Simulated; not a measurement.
# The substitutional impurity P_O in MgO (Fm-3m) at charge +1, part 2 of 2

One charge state (+1) of a substitutional impurity in MgO (Fm-3m), run in a cell of 54 host atoms with 1 O taken out and 1 P put in.

Plane-wave PAW DFT, r2SCAN; relaxation and single points of a defect supercell at fixed charge in a uniform background.

So far: The structure; Relaxing the atoms, r2SCAN.

## (3) Single point on the relaxed structure

Level of this step: plane-wave PAW DFT, r2SCAN; single point of a charged defect supercell on the structure relaxed with r2SCAN; PAW set soft_1.

Defect states can disperse in a cell of this size, so the energy is taken again at a 2×2×2 shifted mesh, on the relaxed structure. This run also reports how far each state near the gap is spread, and the spin density at the nuclei.

The sampling is now a 2×2×2 shifted mesh.

qp1_M2.point/input.yaml

```yaml
crystal:
  checkpoint: "../qp1_M2.relax.run"
  host: checkpoint
total_charge: 1
basis:
  ecutwfc: 500
  xc_grid: 2
hamiltonian:
  xc: r2scan
  pseudopotentials: { kind: paw, paw: { folder: soft_1 } }
kpoints:
  mp_grid: { grid: [2, 2, 2], shift: [0.5, 0.5, 0.5] }
magnetization:
  spin_polarized: true
  initial_magnetization: 2
  spin_locking: { lock_magnetization: hard }
scf:
  occupations: { method: fermi_dirac, width: 0.01 }
  max_iter: 100
output:
  forces: true
  eigenvalues: true
  charged_corrections:
    epsilon: 3.24
    static_epsilon: 10.37
    defect_position: [0.5, 0.5, 0.5]
  eigenstates: { localisation: true }
  populations: true
  efg: {}
checkpoint:
  read: "../qp1_M2.relax.run"
  write: "../qp1_M2.point.run"
  compress: false
  write_wavefunctions: false
  write_every: 100000
```

On the command line:

```sh
$ dft run input.yaml --threads 4 --pin off --max-ram 7536MiB --backend cpu --events-out ev --progress --plain --runs-dir out
```

Numbers of over 12 decimals in the logs are rounded to 6 here.

The program printed:

```text
[...]
crystal.checkpoint: the structure is that of <dir>, a `relax` run, at its step 7: its result, under r2scan at a charge of 1 e; 54 atoms read, 0 with a starting moment; crystal.structure_sha256 for this input is
[...]
Crystal: 54 atoms, lattice volume = 502.776 Å³
Basis set: ecut = 500 eV, 12675 PW (Γ), exchange–correlation on 144×144×144 points (8 copies of the dense FFT grid, shifted against one another)
Bands: 270, of which v1, the nominal top of the filled ones, is band 215 counted from 1 (214 counted from 0)
Symmetry: 1 space group operations
[...]
k-points: 4 of 8 (time reversal used)
[...]
Stability of the state it starts from, as read at its close in the collinear treatment: not read, because the mixer in use, unlike msr1, does not test its closes by its own steps (another_mixer); its run was given moments
Starting moments: Σ|m| = 2 μB on 54 of 54 sites; this step starts from the density that it was given
[...]
SCF iter  10: F=-67646.897681 eV  HF=-67646.897681 eV  |F-HF|=9.31e-10  |Δ(HF+E_count)|=   1.04e-7  Δρ=1.08e-6 (↑1.08e-6 ↓1.04e-6)  dr2=1.85e-8  dr2_τ=2.45e-10  dr2_m=4.70e-10  M=2.000 μB ∫|m|=2.190 μB  ethr=2.33e-11  ⟨swp⟩=8.4  Hψ=8619  notcnv=0
SCF 1 converged in 10 iterations: F = -67646.897681 eV  dr2 = 1.85e-8
[...]
this state was not tested for a lower state beside it, because the mixer in use, unlike msr1, does not test its closes by its own steps (another_mixer; see scf.mixing.algorithm and scf.lower_state_search)
SCF converged after 10 iterations
Magnetization: 2.0000 μB (216.0000 up, 214.0000 down)
Absolute magnetization: 2.1817 μB (∫|ρ↑−ρ↓|, with the PAW one-centre terms)
[...]
Per-site moments (μB) at R_I (Å): [(-2.5455840157515843e-5, 0.848535), (0.00316533, 0.864158), (0.000928952, 0.861774), [... 51 left out ...]
Free energy (F): -67646.897681 eV
[...]
Internal energy: -67646.897681 eV  (E = F + TS)
E sigma→0 (E₀):  -67646.897681 eV
Fermi energy:    9.381357 (↑ 11.501781, ↓ 9.381357) eV
[...]
--- Forces (eV/Å), atoms counted from 1 ---
  atom   1  Mg     0.00376479    -0.00303645     0.00893697
  atom   2  O      0.00909159     0.00357199     0.00572466
  [... 21 atoms left out ...]
  atom  24  O      0.00461255    -0.06937569     0.06168957
  [... 3 atoms left out ...]
  atom  28  P     -0.00277301    -0.00526965     0.00613612
  atom  29  Mg     0.05413458     0.05148528    -0.04083002
  [... 3 atoms left out ...]
  atom  33  Mg     0.04633802    -0.03646297     0.04162406
  [... 1 atom left out ...]
  atom  35  Mg     0.03503723    -0.03601680    -0.04496490
  [... 4 atoms left out ...]
  atom  40  O      0.06302730    -0.06075037     0.00249016
  [... 3 atoms left out ...]
  atom  44  O      0.05672198    -0.00799658    -0.06111186
  atom  45  Mg    -0.03759004     0.04609515     0.04820103
  [... 1 atom left out ...]
  atom  47  Mg    -0.04496187     0.05178588    -0.04871662
  [... 3 atoms left out ...]
  atom  51  Mg    -0.03739062    -0.03858226     0.03163875
  [... 3 atoms left out ...]
  max |Σ_I F_I| component: 1.44e-2 eV/Å
--- PAW observables at the nuclei: V_zz in 10²¹ V/m², potentials from the cell's mean, atoms counted from 1 ---
  [... 46 lines on atoms farther from the defect left out ...]
  atom  24  O  V_zz =    -1.383435   η = 0.7710   by run symmetry: allowed
            electrostatic potential = -624.384678 V   contact ρ = 2153.933069 e/Å³   contact ρ_s (e/Å³): all electrons +0.301266, valence +0.434301
  [... 6 lines on atoms farther from the defect left out ...]
  atom  28  P  V_zz =   -20.802375   η = 0.0003   by run symmetry: allowed
[...]
atom  29  Mg V_zz =    -1.531686   η = 0.0088   by run symmetry: allowed
[...]
atom  33  Mg V_zz =    -1.517464   η = 0.0052   by run symmetry: allowed
[...]
atom  35  Mg V_zz =    -1.522269   η = 0.0042   by run symmetry: allowed
[...]
atom  40  O  V_zz =    -1.376704   η = 0.7681   by run symmetry: allowed
[...]
atom  44  O  V_zz =    -1.376205   η = 0.7653   by run symmetry: allowed
[...]
atom  45  Mg V_zz =    -1.520926   η = 0.0087   by run symmetry: allowed
[...]
atom  47  Mg V_zz =    -1.519189   η = 0.0062   by run symmetry: allowed
[...]
atom  51  Mg V_zz =    -1.514150   η = 0.0023   by run symmetry: allowed
[...]
--- Charged-cell corrections in eV (Makov–Payne, q = +1.000 e, ε = 3.240 of the electrons, 10.370 with the ions) ---
[...]
E_corr1          = +0.807157  (monopole, q²α_M/2εL)
  F Makov-Payne    = n/a  (the rows are of the electrons' constant alone; dft place-levels tells what screens the charge)
[...]
--- Band table (eV; the first three rows and the last of 8) ---
[...]
[... further k-points left out ...]
--- Löwdin populations: 54 sites ---
  site symbol       q [e]    m [muB]
     0     Mg      8.4187     0.0000
     1      O      7.4173     0.0035
  [... 21 atoms left out ...]
    23      O      7.3777     0.0781
  [... 3 atoms left out ...]
    27      P      6.0214     1.4188
    28     Mg      8.4365    -0.0033
  [... 3 atoms left out ...]
    32     Mg      8.4364    -0.0033
  [... 1 atom left out ...]
    34     Mg      8.4365    -0.0033
  [... 4 atoms left out ...]
    39      O      7.3780     0.0777
  [... 3 atoms left out ...]
    43      O      7.3780     0.0776
    44     Mg      8.4364    -0.0033
  [... 1 atom left out ...]
    46     Mg      8.4365    -0.0033
  [... 3 atoms left out ...]
    50     Mg      8.4364    -0.0033
  [... 3 atoms left out ...]
  spilling = 0.008443 (of n_electrons = 430.000000)
```

Run time: 2.7 min. Hardware: 4 threads of Arm Neoverse V1, shared host; peak memory 3.8 GiB.

Under r2SCAN at a 2×2×2 shifted mesh the largest force component on this structure is 0.07 eV/Å.

States next to the filling edge at the first k-point, on the run's own zero (eigenstates.tsv). The participation number counts the atoms that a state is spread over, of 54; bands count from 0.

```csv
spin,band,energy (eV),occupation,participation,largest share on,share
down,208,7.452,1.00,16.5,O24,0.09
down,209,7.548,1.00,20.9,O2,0.08
down,210,7.548,1.00,20.9,O54,0.08
down,211,7.752,1.00,26.4,O20,0.06
down,212,7.752,1.00,26.4,O4,0.06
down,213,9.051,1.00,4.3,P28,0.46
down,214,10.054,0.00,3.8,P28,0.49
down,215,10.055,0.00,3.8,P28,0.49
down,216,14.263,0.00,53.0,O6,0.02
down,217,16.044,0.00,52.1,P28,0.03
down,218,16.498,0.00,46.0,P28,0.05
up,210,7.492,1.00,20.6,O54,0.09
up,211,7.693,1.00,24.1,O4,0.06
up,212,7.694,1.00,24.2,O8,0.06
up,213,8.535,1.00,5.8,P28,0.36
up,214,8.537,1.00,5.8,P28,0.36
up,215,8.700,1.00,4.6,P28,0.44
up,216,14.241,0.00,53.0,O6,0.02
up,217,16.002,0.00,50.1,P28,0.04
up,218,16.258,0.00,19.8,P28,0.17
up,219,16.259,0.00,19.9,P28,0.17
up,220,16.422,0.00,41.6,P28,0.07
```

Under r2SCAN at the first k-point of a 2×2×2 shifted mesh, the highest filled state is spin down, spread over 4 of 54 atoms, and the lowest empty one, 1.00 eV above it, is spin down, spread over 4 of 54 atoms.

Löwdin populations of the atoms near the centre, and their excess over far atoms of the same element, which can also hold differences between inequivalent host sites (the log counts sites from 0):

```csv
atom,distance from the centre (Å),electrons,excess
P28,0.00,6.021,-
Mg47,2.32,8.436,0.005
Mg45,2.32,8.436,0.005
Mg29,2.32,8.436,0.005
Mg51,2.33,8.436,0.005
Mg33,2.33,8.436,0.005
Mg35,2.33,8.436,0.005
O40,2.97,7.378,-0.044
```

The largest moments in the atoms' spheres: P28 0.71, O24 0.08, O12 0.08, O16 0.08, O32 0.08, O40 0.08 μB.

Contact couplings A = (2/3) μ0 ge μB gN μN ρs / (2S h), for each element's most abundant magnetic isotope:

```csv
atom,isotope,distance from the centre (Å),contact spin density (e/Å³),A (MHz)
P28,31P,0.00,0.731,98.2
O24,17O,2.97,0.301,-13.5
O12,17O,2.97,0.301,-13.5
O16,17O,2.98,0.301,-13.5
O32,17O,2.98,0.300,-13.5
O40,17O,2.97,0.300,-13.5
O44,17O,2.97,0.300,-13.5
Mg47,25Mg,2.32,0.113,-2.3
Mg33,25Mg,2.33,0.111,-2.3
Mg45,25Mg,2.32,0.111,-2.3
```

From the caveats of place-levels on the r2SCAN run of this state at a 2×2×2 shifted mesh, each cut to its opening words:

- charge +1 (2 μB): its alignment with the host at atomic sites is doubtful: the cell is too small to show whether the defect's potential has decayed: take a larger one
- charge +1 (2 μB): flagged: stability check not made

## (4) Outcome

| Quantity | Value |
| --- | --- |
| charge | +1 |
| total moment | 2.00 μB, locked in the input |
| energy gained in the first finished relaxation of this state as set up | 4.63 eV, from the randomly displaced start |
| largest displacement from the ideal sites | 0.23 Å |
| neighbours of P28 | Mg 2.32, Mg 2.32, Mg 2.32, Mg 2.33, Mg 2.33, Mg 2.33 Å |
| correction by place-levels, image charge and alignment (r2SCAN) | 0.49 eV |
| move of P28 off its site | 0.00 Å |
| highest filled state at the first k-point | spin down, spread over 4 of 54 atoms |
| lowest empty state at the first k-point | 1.00 eV above it, spin down, spread over 4 of 54 atoms |
| largest moment in an atom's sphere | 0.71 μB on P28 |
| largest contact hyperfine coupling | 98 MHz (31P, P28) |

What this shows: At charge +1 the cell relaxes by 4.63 eV from its start (a figure that depends in part on that start) in its first finished relaxation; after the last one (r2SCAN) atoms stand up to 0.23 Å from the ideal sites; at the first k-point the highest filled state is spread over 4 of 54 atoms and the lowest empty one lies 1.00 eV above it. place-levels (r2SCAN) holds charge +1 at 2 μB (lowest) and 0 μB (0.47 eV over the lowest), and puts (+1/0) at 1.50 eV above the valence top, with a gap of 5.68 eV. The energy fell by 4.633 eV from the randomly displaced start; against the sites as typed, Mg29 ends farthest off, by 0.23 Å, once the mean shift is taken out. Against a neutral run at the same places, place-levels reads the difference in charge as narrow (1.05 Å where it is widest against the cell, wide from 1.26 Å); the carrier so read can be that of either run. What this leaves open: the images are only 8.9 Å apart; r2SCAN makes the gap too small and tends to spread out bound carriers.

[Logs are printed without paths, hosts, clocks, repeated set-up lines and the standing remarks that a program may print on its own settings, such as how far it seeks lower states.]

[Hosts, paths, dates, database ids (printed as entryN), source tags and the programs' standing remarks are cut or masked in the printed files.]

[A defect's name tells the site on which it was built; relaxed atoms can leave that site.]

[For some hosts the program warned that the k-mesh of the response run may be too coarse for force constants and the static dielectric constant; such warnings are not shown here.]
